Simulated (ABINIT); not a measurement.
**CsPbCl3 (Pm-3m): Bethe-Salpeter spectra with ABINIT**

How far does the k mesh set the exciton binding of CsPbCl3 (Pm-3m)?

Calculated with ABINIT 10.8.3; PBE and many-body steps on it, plane waves.

**1. Starting point**

It takes space group Pm-3m (No. 221, cubic). The conventional cell has a = 5.605 Å, b = 5.605 Å, c = 5.605 Å, α = 90.00°, β = 90.00°, γ = 90.00°. Nearest to Cs lie 12 Cl at 3.96 Å. Pb has 6 Cl at 2.80 Å nearest. Cl has 2 Pb at 2.80 Å and 4 Cs at 3.96 Å nearest. Farther neighbours and most contacts between anions are not listed.

The cell and positions come from the Crystallography Open Database and are kept as given unless a step says otherwise. Spin-orbit coupling is left out unless a step names it.

**2. Empty states on the mesh, 2×2×2 mesh, 257 bands**

This step: ABINIT 10.8.3; DFT, PBE, plane waves, norm-conserving pseudopotentials.

The sums over transitions need many empty states on a uniform mesh; this step solves for them.

The input, run.abi:

```
acell 3*1.0 Angstrom
rprim 
  5.605000000000 0.000000000000 0.000000000000
  0.000000000000 5.605000000000 0.000000000000
  0.000000000000 0.000000000000 5.605000000000
ntypat 3
znucl 55 82 17
natom 5
typat 1 2 3 3 3
xred 
  0.000000000000 0.000000000000 0.000000000000
  0.500000000000 0.500000000000 0.500000000000
  0.500000000000 0.500000000000 0.000000000000
  0.000000000000 0.500000000000 0.500000000000
  0.500000000000 0.000000000000 0.500000000000
pp_dirpath "pseudos"
pseudos "Cs.upf, Pb.upf, Cl.upf"
ecut 32
ngkpt 2 2 2
nshiftk 1
shiftk 0 0 0
kptopt 1
chksymbreak 0
iscf -2
irdden 1
istwfk *1
nband 257
nbdbuf 22
tolwfr 1e-09
nstep 60
prtvol 0
indata_prefix "in"
outdata_prefix "out"
tmpdata_prefix "tmp"
```

The run is started by

```console
OMP_NUM_THREADS=1 mpirun -n 4 abinit run.abi > log
```

Numbers of over 12 decimals in the logs are rounded to 6 here.

The program printed:

```text
.Version 10.8.3 of ABINIT. v10.8.2 released Aug 2026.

 Symmetries : space group Pm -3 m (#221); Bravais cP (primitive cubic)
[... echo of the input left out ...]
== DATASET  1 ==================================================================
-   mpi_nproc: 4, omp_nthreads: 1 (-1 if OMP is not activated)

--- !DatasetInfo
iteration_state: {dtset: 1, }
dimensions: {natom: 5, nkpt: 4, mband: 257, nsppol: 1, nspinor: 1, nspden: 1, mpw: 10280, }
cutoff_energies: {ecut:  32.0, pawecutdg:  -1.0, }
[...]
2.32703    2.33524    2.33526    2.33583    2.33584    2.33594    2.33660    2.33662
   2.33674    2.34082    2.34104    2.34174    2.34899    2.34905    2.34957    2.35062
   2.35098
 prteigrs : prtvol=0 or 1, do not print more k-points.

== END DATASET(S) ==============================================================
================================================================================

 -outvars: echo values of variables after computation  --------
            nband         257
             nkpt           4
          spgroup         221
 [... the other variables as echoed above ...]

 Calculation completed.
```

Elapsed: 2.2 min, on 4 MPI ranks of Arm Neoverse V2, shared host; peak memory 0.5 GiB.

Numbers from this step:

- gap: 1.932 eV
- k of the valence top: 0.5, 0.5, 0.5
- k of the conduction bottom: 0.5, 0.5, 0.5
- least direct gap: 1.932 eV
- k points computed: 4
- lowest point of the top converged band, above the valence top: 58.2609 eV

On this mesh the gap is 1.932 eV.

The density comes from a self-consistent run that is not shown.

**3. Screening, 2×2×2 mesh, 235 bands, screening to 130.6 eV**

The RPA dielectric matrix is built and inverted for each q.

This step: RPA screening on PBE, plane waves, norm-conserving pseudopotentials.

run.abi, as its differences from that of step 2:

```diff
@@ -23,10 +23,11 @@
 chksymbreak 0
-iscf -2
-irdden 1
 istwfk *1
-nband 257
-nbdbuf 22
-tolwfr 1e-09
-nstep 60
-prtvol 0
+occopt 1
+irdwfk 1
+optdriver 3
+nband 235
+ecuteps 4.8
+inclvkb 2
+awtr 1
+symchi 1
 indata_prefix "in"
```

The program printed:

```text
.Version 10.8.3 of ABINIT. v10.8.2 released Aug 2026.

 Symmetries : space group Pm -3 m (#221); Bravais cP (primitive cubic)
[... echo of the input left out ...]
== DATASET  1 ==================================================================
-   mpi_nproc: 4, omp_nthreads: 1 (-1 if OMP is not activated)

--- !DatasetInfo
iteration_state: {dtset: 1, }
dimensions: {natom: 5, nkpt: 4, mband: 235, nsppol: 1, nspinor: 1, nspden: 1, mpw: 10280, }
cutoff_energies: {ecut:  32.0, pawecutdg:  -1.0, }
[...]
--------------------------------------------------------------------------------
[... chi0 elements left out ...]
 For q-point:  0.000010 0.000020 0.000030
  dielectric constant =   7.2240
  dielectric constant without local fields =   8.2197

  Average fulfillment of the sum rule on Im[epsilon] for q-point    1 :     71.81  [%]
[... wings left out ...]
  q-point number  2        q = ( 0.500000, 0.000000, 0.000000) [r.l.u.]
--------------------------------------------------------------------------------
[... chi0 elements left out ...]
  Average fulfillment of the sum rule on Im[epsilon] for q-point    2 :     77.30  [%]

 [... 2 further q-points ...]
```

Run time: 75 s. Hardware: 4 MPI ranks; peak memory 2.2 GiB; 5 min of CPU time.

Numbers from this step:

```yaml
eps_infinity_with_local_fields_on_this_mesh_along_the_program_s_q_direction: 7.224
the_same_without_local_fields: 8.220
plasma_frequency: 20.18 eV
plane_waves_in_the_screening_matrix: 619
```

Local fields lower ε∞ by 12 %. On a Γ-centred mesh this coarse the value itself is usually too large, while a short band sum pulls it down.

**4. Self-energy, 2×2×2 mesh, 235 bands, screening to 130.6 eV**

The self-energy is evaluated for the states that the input lists, and the levels follow from it, in one-shot runs by the linearised quasiparticle equation.

This step: G0W0 on PBE, plane waves, norm-conserving pseudopotentials.

run.abi, as its differences from that of step 3:

```diff
@@ -26,8 +26,17 @@
 irdwfk 1
-optdriver 3
+optdriver 4
 nband 235
+gwcalctyp 0
+ecutsigx 32
+symsigma 1
+nkptgw 2
+kptgw 
+  0.5000000000 0.5000000000 0.5000000000
+  0.0000000000 0.0000000000 0.0000000000
+bdgw 
+  23 29
+  24 29
 ecuteps 4.8
-inclvkb 2
-awtr 1
-symchi 1
+irdscr 1
+ppmodel 1
 indata_prefix "in"
```

The program printed:

```text
.Version 10.8.3 of ABINIT. v10.8.2 released Aug 2026.

 Symmetries : space group Pm -3 m (#221); Bravais cP (primitive cubic)
[... echo of the input left out ...]
== DATASET  1 ==================================================================
-   mpi_nproc: 4, omp_nthreads: 1 (-1 if OMP is not activated)

--- !DatasetInfo
iteration_state: {dtset: 1, }
dimensions: {natom: 5, nkpt: 4, mband: 235, nsppol: 1, nspinor: 1, nspden: 1, mpw: 10280, }
cutoff_energies: {ecut:  32.0, pawecutdg:  -1.0, }
[...]
Band     E0 <VxcDFT>   SigX SigC(E0)      Z dSigC/dE  Sig(E)    E-E0       E
[...]
28   7.070  -6.633  -2.878  -3.238   0.843  -0.186  -6.197   0.436   7.506
       29   7.070  -6.633  -2.878  -3.238   0.843  -0.186  -6.197   0.436   7.506

== END DATASET(S) ==============================================================
================================================================================

 -outvars: echo values of variables after computation  --------
           etotal      0.0000000000E+00
            nband         235
             nkpt           4
          spgroup         221
 [... the other variables as echoed above ...]

 Calculation completed.
```

Elapsed: 48 s, on 4 MPI ranks; peak memory 2.1 GiB.

Numbers from this step:

```yaml
g0w0_gap_on_the_points_computed: 3.208 eV
starting_gap_on_the_mesh: 1.932 eV
k_of_the_valence_top: 0.5, 0.5, 0.5
k_of_the_conduction_bottom: 0.5, 0.5, 0.5
least_direct_g0w0_gap_on_the_computed_points: 3.208 eV
```

The gap on the mesh goes from 1.93 eV to 3.21 eV, a correction of +1.28 eV.

The gap opens by 1.276 eV; the next steps shift the empty bands rigidly by 1.276 eV.

**5. Dielectric constant by perturbation theory**

ε∞ sets how strongly the crystal screens. Perturbation theory gives it with local fields and without a sum over empty bands.

This step: DFT, PBE, linear response to an electric field, plane waves, norm-conserving pseudopotentials.

run.abi, as its differences from that of step 4:

```diff
@@ -18,25 +18,31 @@
 ecut 32
-ngkpt 2 2 2
+ngkpt 4 4 4
 nshiftk 1
-shiftk 0 0 0
-kptopt 1
+shiftk 0.5 0.5 0.5
 chksymbreak 0
+ndtset 3
+nband 26
+occopt 1
 istwfk *1
-occopt 1
-irdwfk 1
-optdriver 4
-nband 235
-gwcalctyp 0
-ecutsigx 32
-symsigma 1
-nkptgw 2
-kptgw 
-  0.5000000000 0.5000000000 0.5000000000
-  0.0000000000 0.0000000000 0.0000000000
-bdgw 
-  23 29
-  24 29
-ecuteps 4.8
-irdscr 1
-ppmodel 1
+nstep 60
+tolwfr1 1e-18
+iscf2 -3
+rfelfd2 2
+kptopt2 2
+getwfk2 1
+tolwfr2 1e-18
+rfelfd3 3
+kptopt3 2
+getwfk3 1
+getddk3 2
+tolvrs3 1e-08
+rfdir 1 1 1
+nqpt2 1
+nqpt3 1
+qpt 0 0 0
+prtwf3 0
+prtden 0
+optforces1 0
+optstress1 0
+kptopt1 1
 indata_prefix "in"
```

The program printed:

```text
.Version 10.8.3 of ABINIT. v10.8.2 released Aug 2026.

 DATASET    1 : space group Pm -3 m (#221); Bravais cP (primitive cubic)
[... echo of the input left out ...]
== DATASET  1 ==================================================================
-   mpi_nproc: 4, omp_nthreads: 1 (-1 if OMP is not activated)

--- !DatasetInfo
iteration_state: {dtset: 1, }
dimensions: {natom: 5, nkpt: 4, mband: 26, nsppol: 1, nspinor: 1, nspden: 1, mpw: 10280, }
cutoff_energies: {ecut:  32.0, pawecutdg:  -1.0, }
[...]
(from electric field response)
   if specified in the inputs, charge neutrality has been imposed
     j1       j2             matrix element
  dir pert dir pert     real part    imaginary part

[...]
2    5   3    7         0.0000000000         0.0000000000
   3    5   3    7        -0.8907076640         0.0000000000

== END DATASET(S) ==============================================================
================================================================================

 -outvars: echo values of variables after computation  --------
          spgroup         221
 [... the other variables as echoed above ...]

 Calculation completed.
```

Elapsed: 7 min, on 4 MPI ranks; peak memory 0.87 GiB.

The field response gives a mean ε∞ of 3.43, which the model screening below takes as its input.

**6. Excitons**

Light makes an electron and a hole together. The Bethe-Salpeter equation adds their screened attraction and their exchange, in a window of bands around the gap.

This step: Bethe-Salpeter equation on PBE with a scissors shift, plane waves, norm-conserving pseudopotentials.

run.abi, as its differences from that of step 5:

```diff
@@ -18,31 +18,25 @@
 ecut 32
-ngkpt 4 4 4
+ngkpt 2 2 2
 nshiftk 1
-shiftk 0.5 0.5 0.5
+shiftk 0 0 0
+kptopt 1
 chksymbreak 0
-ndtset 3
-nband 26
+istwfk *1
 occopt 1
-istwfk *1
-nstep 60
-tolwfr1 1e-18
-iscf2 -3
-rfelfd2 2
-kptopt2 2
-getwfk2 1
-tolwfr2 1e-18
-rfelfd3 3
-kptopt3 2
-getwfk3 1
-getddk3 2
-tolvrs3 1e-08
-rfdir 1 1 1
-nqpt2 1
-nqpt3 1
-qpt 0 0 0
-prtwf3 0
-prtden 0
-optforces1 0
-optstress1 0
-kptopt1 1
+irdwfk 1
+optdriver 99
+bs_calctype 1
+mbpt_sciss 1.276 eV
+bs_loband 25
+nband 29
+bs_exchange_term 1
+bs_coulomb_term 11
+bs_coupling 0
+bs_algorithm 1
+bs_freq_mesh 0 6 0.05 eV
+zcut 0.1 eV
+ecuteps 3
+ecutwfn 16
+inclvkb 2
+irdscr 1
 indata_prefix "in"
```

The program printed:

```text
.Version 10.8.3 of ABINIT. v10.8.2 released Aug 2026.

 Symmetries : space group Pm -3 m (#221); Bravais cP (primitive cubic)
[... echo of the input left out ...]
== DATASET  1 ==================================================================
-   mpi_nproc: 4, omp_nthreads: 1 (-1 if OMP is not activated)

--- !DatasetInfo
iteration_state: {dtset: 1, }
dimensions: {natom: 5, nkpt: 4, mband: 29, nsppol: 1, nspinor: 1, nspden: 1, mpw: 3695, }
cutoff_energies: {ecut:  16.0, pawecutdg:  -1.0, }
electrons: {nelect:   5.20000000E+01, charge:   0.00000000E+00, occopt:   1.00000000E+00, tsmear:   1.00000000E-02, }

 Exciton: Calculation of dielectric properties by solving the Bethe-Salpeter equation
 in frequency domain and reciprocal space on a transitions basis set.
 Based on a program developed by L. Reining, V. Olevano, F. Sottile,
 S. Albrecht, and G. Onida. Incorporated in ABINIT by M. Giantomassi.

.Using double precision arithmetic ; gwpc =  8

[... cell and pseudopotentials left out ...]
--------------------------------------------------------------------------------

 ==== K-mesh for the wavefunctions ====
 Number of points in the irreducible wedge :     4
[... list of points left out ...]
 Together with 48 symmetry operations and time-reversal symmetry
 yields     8 points in the full Brillouin Zone.

 ==== Q-mesh for the screening function ====
 Number of points in the irreducible wedge :     4
[... list of points left out ...]
 Together with 48 symmetry operations and time-reversal symmetry
 yields     8 points in the full Brillouin Zone.

 vcoul_init : cutoff-mode = AUXILIARY_FUNCTION
 q-points for optical limit:   1
     1)      0.000010    0.000020    0.000030
 setmesh: FFT mesh size selected  =    27x   27x   27
          total number of points  =        19683

 ==== Fundamental parameters for the solution of the Bethe-Salpeter equation: ====
 Algorithm: Direct diagonalization.
 Dimension of the v, W matrices,  npweps  = 305
 Cutoff for the wavefunctions,    npwwfn  = 3695
 Number of k-points in the IBZ,   nkibz   = 4
 Highest empty band included,     nband   = 29
 === Spin UP ===
 Number of resonant transitions          48
 Lowest occupied state                   25
 Highest occupied state                  26
 Lowest unoccupied state                 27
 Highest unoccupied state                29
 Minimum frequency [eV]           Emin    =   0.00
 Maximum frequency [eV]           Emax    =   6.00
 Frequency step [eV]              dE      =   0.05
 Lorentzian broadening [eV]       eta     =   0.10
 RPA L0 with KS energies and KS wavefunctions
 Scissors operator energy [eV] =          1.28
 Local fields effects (v term) included
 Excitonic effects (W term) included
 Full W_GG' included
 W is read from an external SCR file
 Resonant-only calculation (Hermitian case)

 Calculating epsilon_Macro(q-->0,w), along the following directions:
 q = (  1.685756  0.000000  0.000000) [r.l.u.]
 q = (  0.000000  1.685756  0.000000) [r.l.u.]
 q = (  0.000000  0.000000  1.685756) [r.l.u.]
 q = (  1.685756  0.000000  0.000000) [r.l.u.]
 q = (  0.000000  1.685756  0.000000) [r.l.u.]
 q = (  0.000000  0.000000  1.685756) [r.l.u.]
 Number of electrons calculated from density =   51.9563; Expected =   52.0000
 average of density, n =  0.043723
 r_s =    1.7609
 omega_plasma =   20.1703 [eV]

. Writing resonant excitonic Hamiltonian on file out_BSR; file size=   0.00 [Gb].
 Direct diagonalization of the resonant excitonic Hamiltonian, Matrix size= 48
. Using LAPACK sequential version.
 Excitonic eigenvalues in eV up to n=   32
   2.62059   2.62059   2.62060   3.99530   3.99532   3.99542   4.22170   4.22183
   4.22191   4.88548   4.89335   4.90625   5.50848   5.50883   5.50888   5.54951
   5.55064   5.55760   5.61270   5.62480   5.63119   6.49533   6.49687   6.49871
   6.56886   6.56902   6.56921   6.74341   6.74349   7.23731   7.23978   7.24056

 First excitonic eigenvalue=    2.62 [eV]
 Last  excitonic eigenvalue=    8.73 [eV]

 GW  direct gap       3.21  0.00 [eV]
 EXC direct gap       2.62  0.00 [eV]
 EXC binding energy   0.59  0.00 [eV]

 Excitonic eigenvalues up to the GW energy gap [eV]
  1 (  2.62  0.00)
  2 (  2.62  0.00)
  3 (  2.62  0.00)

 Macroscopic dielectric function:
 omega [eV] <KS_RPA_nlf>  <GW_RPA_nlf>  <BSE>
   0.0000   5.8402   0.0000   4.2575   0.0000   5.3704   0.0000
   0.0500   5.8423   0.0084   4.2580   0.0022   5.3717   0.0052
   0.1000   5.8485   0.0168   4.2596   0.0043   5.3755   0.0104
   0.1500   5.8589   0.0253   4.2623   0.0065   5.3820   0.0156
   0.2000   5.8736   0.0340   4.2661   0.0087   5.3911   0.0209
   0.2500   5.8926   0.0429   4.2710   0.0109   5.4028   0.0263
   0.3000   5.9162   0.0522   4.2769   0.0131   5.4172   0.0318
   0.3500   5.9444   0.0618   4.2840   0.0154   5.4344   0.0374
   0.4000   5.9774   0.0719   4.2922   0.0177   5.4544   0.0432
   0.4500   6.0156   0.0826   4.3016   0.0200   5.4773   0.0491

 Writing KS-RPA macroscopic dielectric function without local fields to file: out_RPA_NLF_MDF
 Writing GW-RPA macroscopic dielectric function without local fields to file: out_GW_NLF_MDF
 Writing EXC Macroscopic dielectric function to file: out_EXC_MDF

== END DATASET(S) ==============================================================
================================================================================

 -outvars: echo values of variables after computation  --------
           etotal      0.0000000000E+00
            nband          29
             nkpt           4
          spgroup         221
 [... the other variables as echoed above ...]

 Calculation completed.
```

Elapsed: 4.3 s, on 4 MPI ranks; peak memory 0.5 GiB; 17 s of CPU time.

Numbers from this step:

```yaml
direct_gap_of_the_transition_levels: 3.208 eV
transitions_in_the_window: 48
first_strong_exciton_over_a_fiftieth_of_the_strongest_listed: 2.621 eV
lowest_state: 2.621 eV
binding_of_the_lowest_state_below_the_direct_gap: 0.5874 eV
coulomb_term_of_one_mesh_cell: 0.5050 eV
```

The binding is 1.2 times the screened Coulomb term of one mesh cell (0.50 eV), so it is not shown settled.

The lowest state lies at 2.621 eV, 0.587 eV under the direct gap.

Lines within 3 meV are set at the lowest of them, and the highest group, which the list may cut short, is left out. Lines of the exciton spectrum (strongest = 100):

```
position (eV)  lines merged  oscillator strength, relative
        2.621             3                            100
        3.995             3                             48
        4.222             3                            0.0
        4.886             1                            0.8
        4.893             1                            1.2
        4.906             1                            1.2
        5.508             3                             15
```

The ε₂ has structure finer than the step of the table below, so its rows give means over 0.2 eV, whole bins alone (the curve runs from 0 to 5.95 eV). Peaks (eV: height): BSE 2.60: 38.7, 4.00: 19.4, 5.50: 6.53; no electron-hole interaction 3.20: 23.7, 4.60: 27.0; Kohn-Sham, no shift 1.95: 23.1, 3.35: 26.9, 4.70: 15.3.

Mean over the three Cartesian directions of q; broadening 0.1 eV; transition window only. Limits: finite bands, cutoff and mesh; no spin-orbit coupling; coarse k mesh; exciton not shown settled in the k mesh. The ε₂ by photon energy; means over each step:

```
photon energy (eV)     BSE  no electron-hole interaction  Kohn-Sham, no shift
               0.2  0.0210                       0.00868               0.0342
               0.4  0.0433                        0.0177               0.0723
               0.6  0.0687                        0.0274                0.120
               0.8  0.0993                        0.0383                0.186
               1.0   0.139                        0.0510                0.289
               1.2   0.192                        0.0662                0.475
               1.4   0.271                        0.0855                0.892
               1.6   0.395                         0.111                 2.23
               1.8   0.616                         0.145                 10.4
               2.0    1.08                         0.196                 15.9
               2.2    2.32                         0.276                 3.48
               2.4    8.05                         0.418                 1.40
               2.6    30.8                         0.712                 1.05
               2.8    11.5                          1.52                 1.29
               3.0    2.99                          5.36                 2.65
               3.2    1.51                          18.5                 11.5
               3.4    1.21                          6.20                 18.7
               3.6    1.66                          1.83                 4.11
               3.8    5.03                          1.12                 1.58
               4.0    15.1                          1.14                 1.27
               4.2    4.57                          1.89                 1.55
               4.4    1.40                          5.99                 1.95
               4.6   0.844                          21.2                 7.85
               4.8    1.22                          7.42                 9.75
               5.0    1.19                          2.09                 2.09
               5.2    1.00                          1.25                0.803
               5.4    3.50                          1.54                0.485
               5.6    4.18                          1.56                0.494
               5.8   0.983                          4.22                 1.03
```

(Part 1 of 4 ends here.)

[Paths, hosts, dates, memory and timing lines, banners, echoed tables and standing remarks are left out of the program output.]

[Logs are printed without paths, hosts, clocks, repeated set-up lines and the standing remarks that a program may print on its own settings, such as how far it seeks lower states.]

[Runs of the session that timed out or met a known fault of the program may be left out.]

[Hosts, paths, dates, database ids (printed as entryN), source tags and the programs' standing remarks are cut or masked in the printed files.]

[G0W0 gaps are taken among the corrected bands and points alone; a level outside them can change the order at an edge.]

[Where the unnamed code stands beside ABINIT at settings called matched, ABINIT's density can come from a denser mesh and the files from another edition; pairs whose starting gaps differed by over 0.03 eV were left out, so agreement reads better than it is.]
